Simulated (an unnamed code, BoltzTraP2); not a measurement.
# CaC2: band edges, effective masses and transport

Wanted: the gap, valleys, effective masses and constant-relaxation-time transport of CaC2.

Method: DFT PBEsol, scalar-relativistic, plane waves, PAW, in the unnamed code.

Most raw output is cut from this account.

### 1. The structure

The structure is tetragonal, space group I4/mmm (No. 139). Conventional cell: a = 3.869 Å, b = 3.869 Å, c = 6.404 Å, α = 90.00°, β = 90.00°, γ = 90.00°. Nearest to Ca lie 10 C at 2.58 to 2.81 Å. Nearest to C lie 1 C at 1.25 Å and 5 Ca at 2.58 to 2.81 Å. Farther neighbours are not listed.

Coordinates:

```cif
data_structure
_symmetry_space_group_name_H-M 'I4/mmm'
_symmetry_Int_Tables_number 139
_cell_length_a 3.8686
_cell_length_b 3.8686
_cell_length_c 6.4042
_cell_angle_alpha 90.000
_cell_angle_beta 90.000
_cell_angle_gamma 90.000
_cell_volume 95.85
loop_
_atom_site_label
_atom_site_type_symbol
_atom_site_symmetry_multiplicity
_atom_site_Wyckoff_symbol
_atom_site_fract_x
_atom_site_fract_y
_atom_site_fract_z
_atom_site_occupancy
Ca1 Ca 2 a 0.00000 0.00000 0.00000 1
C1 C 4 e 0.50000 0.50000 0.09789 1
```

### 2. A first look on a coarse mesh

A cheap first run: it tells metal from semiconductor and sets the mesh and the occupations of what follows.

input.yaml reads:

```yaml
crystal:
  lattice:
    - [-1.934299, 1.934299, 3.202111]
    - [1.934299, -1.934299, 3.202111]
    - [1.934299, 1.934299, -3.202111]
  atoms:
    - { symbol: Ca, position: [0.0, 0.0, 0.0] }
    - { symbol: C, position: [0.597893, 0.597893, 0.0] }
    - { symbol: C, position: [0.402107, 0.402107, 0.0] }
kpoints:
  mp_grid: { grid: [6, 6, 6] }
hamiltonian:
  xc: pbesol
scf:
  occupations: { method: gaussian, width: 0.1 }
output:
  forces: true
  stress: true
  eigenvalues: true
```

On the command line:

```bash
$ dft run input.yaml --threads 2 --pin off --max-ram 5120MiB --backend cpu --events-out ev --progress --plain --runs-dir out
```

Elapsed: 0.61 s, on 2 threads of Arm Neoverse V2, shared host; peak memory 0.28 GiB; 1.1 s of CPU time.

This step gave:

- free energy: -2286.8769 eV
- pressure: -1.377 GPa
- energy per atom: -762.2923 eV
- volume per atom: 15.97 Å³
- VBM k: -0.5, -0.5, -0.5
- CBM k: 0, 0, -0.5
- gap on the ground-state mesh: 1.218 eV
- direct gap on the ground-state mesh: 2.274 eV

Force by atom:

```csv
atom,x (eV/Å),y (eV/Å),z (eV/Å),size
Ca1,0.000,0.000,0.000,0.000
C2,0.000,0.000,0.586,0.586
C3,0.000,0.000,-0.586,0.586
```

The cell starts stretched (-1.4 GPa), and the mesh shows a gap of 1.22 eV.

### 3. Relaxation

Band edges move by tens of meV for each per cent of volume, so cell and ions are relaxed before anything is read from the bands.

input.yaml, the sections that differ from step 2:

```yaml
kpoints:
  mp_grid: { grid: [10, 10, 10] }
scf:
  occupations: { method: gaussian, width: 0.02 }
output:
  forces: true
  stress: true
  eigenvalues: true
  write_density: true
  write_potential: true
  elf: true
  volumetric_format: npy
relax:
  adjacent_minimum: "off"
  f_tol: 0.005
  max_steps: 80
  cell: { stress_tol: 0.05 }
# crystal, hamiltonian: as in step 2
```

Elapsed: 14 s, on 2 threads; peak memory 0.36 GiB.

Step by step:

```
step  energy less that of the first step (eV)  largest force component (eV/Å)  pressure (GPa)  volume (Å³)
   1                                   0.0000                          0.5866           -1.38        47.92
   2                                  -0.0084                          0.0704            2.00        44.95
   3                                  -0.0150                          0.0511            0.00        46.34
   4                                  -0.0151                          0.0100            0.01        46.29
   5                                  -0.0151                          0.0004            0.00        46.29
  6*                                  -0.0133                          0.0025           -0.06        46.29
   7                                  -0.0133                          0.0004            0.00        46.25
  8*                                  -0.0133                          0.0004            0.00        46.25
```

Relaxation steps marked * repeat the geometry before them on a plane-wave basis chosen anew for their cell, so energy and pressure can jump there.

Forces are held to the 16 operations that the run works with; a distortion that breaks them can't arise in this run.

```csv
"conventional cell, symmetrised",before,after,change
a (Å),3.869,3.820,-1.3 %
b (Å),3.869,3.820,-1.3 %
c (Å),6.404,6.338,-1.0 %
volume (Å³/atom),15.97,15.42,-3.5 %
```

Final coordinates:

```xyz
3
Lattice="-1.9100 1.9100 3.1692 1.9100 -1.9100 3.1692 1.9100 1.9100 -3.1692" Properties=species:S:1:pos:R:3 pbc="T T T"
Ca    0.0000    0.0000    0.0000
C     0.0000    0.0000    3.7990
C     0.0000    0.0000    2.5393
```

This step gave:

| Item | Value |
| --- | --- |
| free energy | -2286.8902 eV |
| pressure | -0.003476 GPa |
| energy per atom | -762.2967 eV |
| volume per atom | 15.42 Å³ |
| VBM k | 0.4, 0.4, -0.4 |
| gap on the ground-state mesh | 1.054 eV |
| direct gap on the ground-state mesh | 2.170 eV |

ELF in the ac plane of the conventional cell at fractional y = 0.000, with atoms of Ca and C within 0.2 Å of it. It is the smooth field of the valence electrons, not physical close to the nuclei.

Ten even steps from '0' (0.02) to '9' (0.94), each cell a mean:
```
88851000002798
88730000001588
76410000000256
22100000000012
43310000001234
98752000014688
99985100026899
78886200147888
24776300146763
24675300146763
77775300146787
88875300146788
46775300146765
14675300146752
57886200147886
99985200037899
99873100015899
65531000002456
22100000000112
54200000000134
88620000001478
88850000002788
88861000003898
```
Columns run along a (3.8 Å), rows up along c (6.3 Å), edges of the conventional cell, whose origin can differ from the input's. Atoms in or near the plane, at fractional coordinates: Ca at (0.00, 0.00), C at (0.00, 0.60), C at (0.00, 0.40).

Valence density in the ac plane of the conventional cell at fractional y = 0.000, with atoms of Ca and C within 0.2 Å of it. It is the smooth field of the valence electrons, not physical close to the nuclei.

Values in e/Å³, 23 rows by 14 columns, each cell a mean:
```
6.1 4.7 2.4 0.6 0.1 0.1 0.0 0.0 0.0 0.1 0.3 1.2 3.3 5.5
3.8 2.8 1.3 0.4 0.1 0.0 0.0 0.0 0.0 0.1 0.2 0.7 1.9 3.3
1.4 1.0 0.5 0.1 0.1 0.0 0.0 0.0 0.0 0.0 0.1 0.2 0.6 1.2
0.4 0.3 0.2 0.1 0.0 0.0 0.0 0.0 0.0 0.0 0.1 0.1 0.2 0.3
0.3 0.2 0.2 0.1 0.1 0.0 0.0 0.0 0.0 0.0 0.1 0.1 0.2 0.3
0.5 0.4 0.3 0.1 0.1 0.0 0.0 0.0 0.0 0.1 0.1 0.2 0.3 0.4
1.1 0.8 0.5 0.2 0.1 0.1 0.0 0.0 0.0 0.1 0.2 0.3 0.6 1.0
1.8 1.4 0.8 0.3 0.1 0.1 0.0 0.0 0.0 0.1 0.2 0.5 1.0 1.6
1.8 1.5 0.9 0.4 0.2 0.1 0.0 0.0 0.1 0.1 0.3 0.6 1.2 1.7
2.1 1.6 1.0 0.4 0.2 0.1 0.1 0.0 0.1 0.1 0.3 0.6 1.2 1.9
2.6 1.9 1.0 0.4 0.2 0.1 0.1 0.0 0.1 0.1 0.3 0.6 1.3 2.2
2.6 1.9 1.0 0.4 0.2 0.1 0.1 0.0 0.1 0.1 0.3 0.6 1.3 2.3
2.3 1.7 1.0 0.4 0.2 0.1 0.1 0.0 0.1 0.1 0.3 0.6 1.3 2.0
1.8 1.5 1.0 0.4 0.2 0.1 0.0 0.0 0.1 0.1 0.3 0.6 1.2 1.7
1.9 1.5 0.9 0.4 0.2 0.1 0.0 0.0 0.1 0.1 0.2 0.5 1.1 1.7
1.4 1.1 0.6 0.3 0.1 0.1 0.0 0.0 0.0 0.1 0.2 0.4 0.8 1.2
0.7 0.6 0.3 0.2 0.1 0.0 0.0 0.0 0.0 0.1 0.1 0.2 0.4 0.6
0.3 0.3 0.2 0.1 0.1 0.0 0.0 0.0 0.0 0.0 0.1 0.1 0.2 0.3
0.3 0.2 0.1 0.1 0.0 0.0 0.0 0.0 0.0 0.0 0.1 0.1 0.2 0.3
0.8 0.5 0.3 0.1 0.0 0.0 0.0 0.0 0.0 0.0 0.1 0.2 0.4 0.6
2.7 2.0 0.9 0.3 0.1 0.0 0.0 0.0 0.0 0.1 0.1 0.5 1.3 2.4
5.3 4.0 2.0 0.5 0.1 0.1 0.0 0.0 0.0 0.1 0.2 1.0 2.8 4.8
6.7 5.3 2.7 0.8 0.2 0.1 0.0 0.0 0.0 0.1 0.3 1.4 3.8 6.1
```
Columns run along a (3.8 Å), rows up along c (6.3 Å), edges of the conventional cell, whose origin can differ from the input's. Atoms in or near the plane, at fractional coordinates: Ca at (0.00, 0.00), C at (0.00, 0.60), C at (0.00, 0.40).

Electrostatic potential energy in the ac plane of the conventional cell at fractional y = 0.000, with atoms of Ca and C within 0.2 Å of it. With pseudopotentials it is smooth inside the atoms' cores, unlike the true potential.

Ten even steps from '_' (-61 eV) to '@' (10 eV), each cell a mean:
```
__..==##%%@@@@@@@@@@%%**::__
::--**%%@@@@@@@@@@@@%%##++--
****##%%@@@@@@@@@@@@@@%%##**
%%%%@@@@@@@@@@@@@@@@@@@@%%%%
@@@@@@@@@@@@@@@@@@@@@@@@@@@@
@@@@@@@@@@@@@@@@@@@@@@@@@@@@
##%%@@@@@@@@@@@@@@@@@@@@%%##
::==##@@@@@@@@@@@@@@@@@@**--
__..**@@@@@@@@@@@@@@@@%%==__
__..**@@@@@@@@@@@@@@@@%%==__
::==##@@@@@@@@@@@@@@@@@@**--
==**%%@@@@@@@@@@@@@@@@@@##++
__::##@@@@@@@@@@@@@@@@%%++..
__..**@@@@@@@@@@@@@@@@%%==__
__--##@@@@@@@@@@@@@@@@%%++..
++##%%@@@@@@@@@@@@@@@@@@%%**
@@@@@@@@@@@@@@@@@@@@@@@@@@@@
@@@@@@@@@@@@@@@@@@@@@@@@@@@@
%%@@@@@@@@@@@@@@@@@@@@@@@@@@
####%%@@@@@@@@@@@@@@@@%%%%##
--==**%%@@@@@@@@@@@@%%##**==
__::==##%%@@@@@@@@@@%%**--..
____--##%%@@@@@@@@@@%%++::__
```
Columns run along a (3.8 Å; values clipped at the 3rd and 97th percentile), rows up along c (6.3 Å), edges of the conventional cell, whose origin can differ from the input's. Atoms in or near the plane, at fractional coordinates: Ca at (0.00, 0.00), C at (0.00, 0.60), C at (0.00, 0.40).

### 4. Tighter thresholds

The runs that follow take small differences, which need a base closer to rest than an ordinary relaxation gives.

input.yaml reads:

```yaml
crystal:
  lattice:
    - [-1.9100023133, 1.9100023133, 3.1691554459]
    - [1.9100023133, -1.9100023133, 3.1691554459]
    - [1.9100023133, 1.9100023133, -3.1691554459]
  atoms:
    - { symbol: Ca, position: [0.0, 0.0, 0.0] }
    - { symbol: C, position: [0.5993662605, 0.5993662605, 0.0] }
    - { symbol: C, position: [0.4006337395, 0.4006337395, 0.0] }
kpoints:
  mp_grid: { grid: [10, 10, 10] }
hamiltonian:
  xc: pbesol
scf:
  occupations: { method: fixed }
output:
  forces: true
  stress: true
  eigenvalues: true
relax:
  adjacent_minimum: "off"
  f_tol: 0.001
  max_steps: 60
  cell: { stress_tol: 0.01 }
```

The job ended after 3.3 s (2 threads; peak memory 0.35 GiB; 6.5 s of CPU time).

Little changed from the start: no atom moved by 0.005 Å and no cell edge by 0.1 %.

### 5. Band mesh and path

Transport needs the bands over the whole zone. They are solved at fixed density on 16×16×16 points, with empty bands.

input.yaml, the sections that differ from step 4:

```yaml
kpoints:
  mp_grid: { grid: [10, 10, 10] }
  band_path:
    path:
      - [[0.0, 0.0, 0.0], [0.0, 0.0, 0.5], [0.25, 0.25, 0.25], [0.0, 0.5, 0.0], [0.0, 0.0, 0.0], [0.5, 0.5, -0.5], [0.34080729, 0.65919271, -0.34080729]]
      - [[-0.34080729, 0.34080729, 0.34080729], [0.0, 0.0, 0.0]]
      - [[0.0, 0.0, 0.5], [-0.18161458, 0.18161458, 0.5]]
      - [[0.5, 0.5, -0.18161458], [0.5, 0.5, -0.5]]
    npoints: 8
scf:
  occupations: { method: gaussian, width: 0.01 }
  n_extra_bands: 9
output:
  eigenvalues: true
  boltztrap: { nscf_kmesh: [16, 16, 16] }
checkpoint:
  read: start.run
  write: ck
  compress: false
  write_wavefunctions: false
  write_every: 100000
# crystal, hamiltonian: as in step 4
# relax: removed
```

Run time: 5.3 s. Hardware: 2 threads; peak memory 0.37 GiB.

Electronic bands along the path, in eV, zero at the Fermi level of the run; v1 is the highest filled band, c1 the lowest empty one:

```csv
point,v4,v3,v2,v1,c1,c2,c3,c4
Γ,-3.33,-2.75,-1.48,-1.48,2.56,2.56,3.81,4.76
halfway,-3.62,-3.30,-1.89,-1.85,1.36,4.80,5.53,5.59
X,-3.60,-3.32,-2.11,-1.64,0.53,5.28,6.12,6.90
halfway,-3.88,-3.22,-2.43,-1.26,1.19,4.35,6.22,6.90
P,-4.09,-2.90,-2.90,-0.93,2.67,2.67,6.40,6.89
halfway,-4.57,-2.85,-2.69,-1.14,3.28,3.44,6.33,6.81
N,-4.93,-2.94,-2.39,-1.40,4.26,5.31,5.68,5.92
halfway,-4.31,-2.50,-1.99,-1.68,3.09,3.45,4.63,5.97
Γ,-3.33,-2.75,-1.48,-1.48,2.56,2.56,3.81,4.76
halfway,-4.86,-1.89,-1.89,-0.86,3.14,4.21,4.21,5.39
M,-5.16,-2.15,-2.15,-0.54,2.62,5.54,5.91,6.25
halfway,-5.05,-2.59,-2.23,-0.65,3.17,6.13,6.14,6.25
S,-4.72,-3.35,-2.37,-0.96,4.45,4.93,5.63,6.44
jump to S0,-4.72,-3.35,-2.37,-0.96,4.45,4.93,5.63,6.44
halfway,-3.69,-3.51,-2.11,-1.74,2.89,3.43,5.38,6.42
Γ,-3.33,-2.75,-1.48,-1.48,2.56,2.56,3.81,4.76
jump to X,-3.60,-3.32,-2.11,-1.64,0.53,5.28,6.12,6.90
halfway,-3.83,-3.27,-2.38,-1.46,1.01,5.35,6.31,6.60
R,-4.28,-3.09,-2.72,-1.20,2.21,5.54,5.73,6.36
jump to G,-4.28,-3.09,-2.72,-1.20,2.21,5.54,5.73,6.36
halfway,-4.94,-2.62,-2.55,-0.75,3.69,5.06,5.96,6.00
M,-5.16,-2.15,-2.15,-0.54,2.62,5.54,5.91,6.25
```

The path shows an indirect gap of 1.06 eV (valence top between Γ and M, conduction bottom at X). The least direct gap is 2.17 eV.

### 6. Locating the extrema

An extremum need not lie on a mesh point. Small steps around each candidate give slope and curvature, and a Newton step moves towards the true extremum.

input.yaml, the sections that differ from step 5:

```yaml
kpoints:
  mp_grid: { grid: [10, 10, 10] }
output:
  eigenvalues: true
  eigenstates:
    kpoints:
      - [0.4375, 0.4375, -0.4375]
      - [0.419256656, 0.455743344, -0.419256656]
      - [0.455743344, 0.419256656, -0.419256656]
      - [0.467770118, 0.467770118, -0.467770118]
      - [0.4375, 0.4375, -0.411700015]
      - [0.411700015, 0.463299985, -0.4375]
      - [0.446004213, 0.471804198, -0.446004213]
      - [0.403195802, 0.428995787, -0.403195802]
      - [0.471804198, 0.446004213, -0.446004213]
      - [0.428995787, 0.403195802, -0.403195802]
      - [0.455743344, 0.419256656, -0.455743344]
      - [0.419256656, 0.455743344, -0.455743344]
      - [0.407229882, 0.407229882, -0.407229882]
      - [0.4375, 0.4375, -0.463299985]
      - [0.463299985, 0.411700015, -0.4375]
      - [0.428995787, 0.403195802, -0.428995787]
      - [0.471804198, 0.446004213, -0.471804198]
      - [0.403195802, 0.428995787, -0.428995787]
      - [0.446004213, 0.471804198, -0.471804198]
# crystal, hamiltonian, scf, checkpoint: as in step 5
```

Elapsed: 2.1 s, on 2 threads; peak memory 0.33 GiB; 4 s of CPU time.

### 7. Search between mesh points

input.yaml, the sections that differ from step 6:

```yaml
output:
  eigenvalues: true
  eigenstates:
    kpoints:
      - [0.392094824, 0.392094824, -0.392094824]
      - [0.386013709, 0.398175938, -0.386013709]
      - [0.398175938, 0.386013709, -0.386013709]
      - [0.402184863, 0.402184863, -0.402184863]
      - [0.392094824, 0.392094824, -0.383494829]
      - [0.383494829, 0.400694819, -0.392094824]
      - [0.394929561, 0.403529556, -0.394929561]
      - [0.380660091, 0.389260086, -0.380660091]
      - [0.403529556, 0.394929561, -0.394929561]
      - [0.389260086, 0.380660091, -0.380660091]
      - [0.398175938, 0.386013709, -0.398175938]
      - [0.386013709, 0.398175938, -0.398175938]
      - [0.382004784, 0.382004784, -0.382004784]
      - [0.392094824, 0.392094824, -0.400694819]
      - [0.400694819, 0.383494829, -0.392094824]
      - [0.389260086, 0.380660091, -0.389260086]
      - [0.403529556, 0.394929561, -0.403529556]
      - [0.380660091, 0.389260086, -0.389260086]
      - [0.394929561, 0.403529556, -0.403529556]
# crystal, kpoints, hamiltonian, scf, checkpoint: as in step 6
```

Elapsed: 2.1 s, on 2 threads; peak memory 0.34 GiB.

### 8. Curvature at the band edges

The curvature is taken from levels at small steps around each extremum, in 13 directions and at two step lengths.

input.yaml, the sections that differ from step 7:

```yaml
output:
  eigenvalues: true
  eigenstates:
    kpoints:
      - [0.0, 0.0, -0.5]
      - [-0.00243189, 0.00243189, -0.49756811]
      - [0.00243189, -0.00243189, -0.49756811]
      - [0.004035094, 0.004035094, -0.504035094]
      - [0.0, 0.0, -0.496560788]
      - [-0.003439212, 0.003439212, -0.5]
      - [0.001133636, 0.004572849, -0.501133636]
      - [-0.004572849, -0.001133636, -0.495427151]
      [... 151 more points cut here ...]
# crystal, kpoints, hamiltonian, scf, checkpoint: as in step 7
```

Run time: 3.3 s. Hardware: 2 threads; peak memory 0.34 GiB; 6.4 s of CPU time.

This step gave:

| Item | Value |
| --- | --- |
| gap | 1.054 eV |
| least direct gap at the extrema | 2.170 eV |

Principal masses from central differences at 0.008 and 0.03 1/Å; none where several bands meet, where no mass tensor could be fitted or where the gap at the point is too small for a parabola. Band extrema:

```
      band     point      k1      k2       k3  valleys in the zone  degeneracy  E - E_VBM (eV)  direct gap there (eV)  m1 (m_e)  m2 (m_e)  m3 (m_e)  DOS mass of one valley (m_e)  conductivity mass (m_e)  non-parabolicity (1/eV)
conduction         X       0       0     -0.5                    2           1           1.054                   2.17     0.307     0.331      1.42                         0.525                     0.43                        -
   valence  Γ-M 0.81  0.4052  0.4052  -0.4052                    2           1               0                  3.232      2.29      2.29      2.81                          2.45                     2.44                        -
   valence         P    0.25    0.25     0.25                    2           1         -0.4047                  3.597     0.615      2.87      2.87                          1.72                     1.29                        -
```

Cartesian directions of the cell. Directional masses, by row:

```
      band     point  branch from the edge  offset from the edge (eV)  m along 100 (m_e)  m along 010 (m_e)  m along 001 (m_e)  m along 110 (m_e)  m along 101 (m_e)  m along 011 (m_e)  m along 111 (m_e)
conduction         X                     1                          0              0.536              0.536              0.307               1.42              0.391              0.391              0.644
   valence  Γ-M 0.81                     1                          0               2.29               2.29                2.8               2.29               2.52               2.52               2.45
   valence         P                     1                          0               2.97               2.97              0.622               2.93               1.01               1.01               1.27
```

The band alignment (eV, zero at the valence-band maximum):

```
                  energy (eV)
    conduction X         1.05
valence Γ-M 0.81         0.00
       valence P        -0.41
```

The refined gap is 1.054 eV, within a few meV of the value on the ground-state mesh.

(Part 1 of 2 ends here.)

[Launcher and loader lines and one remark on files are left out of these logs.]

[Logs are printed without paths, hosts, clocks, repeated set-up lines and the standing remarks that a program may print on its own settings, such as how far it seeks lower states.]

[Hosts, paths, dates, database ids (printed as entryN), source tags and the programs' standing remarks are cut or masked in the printed files.]
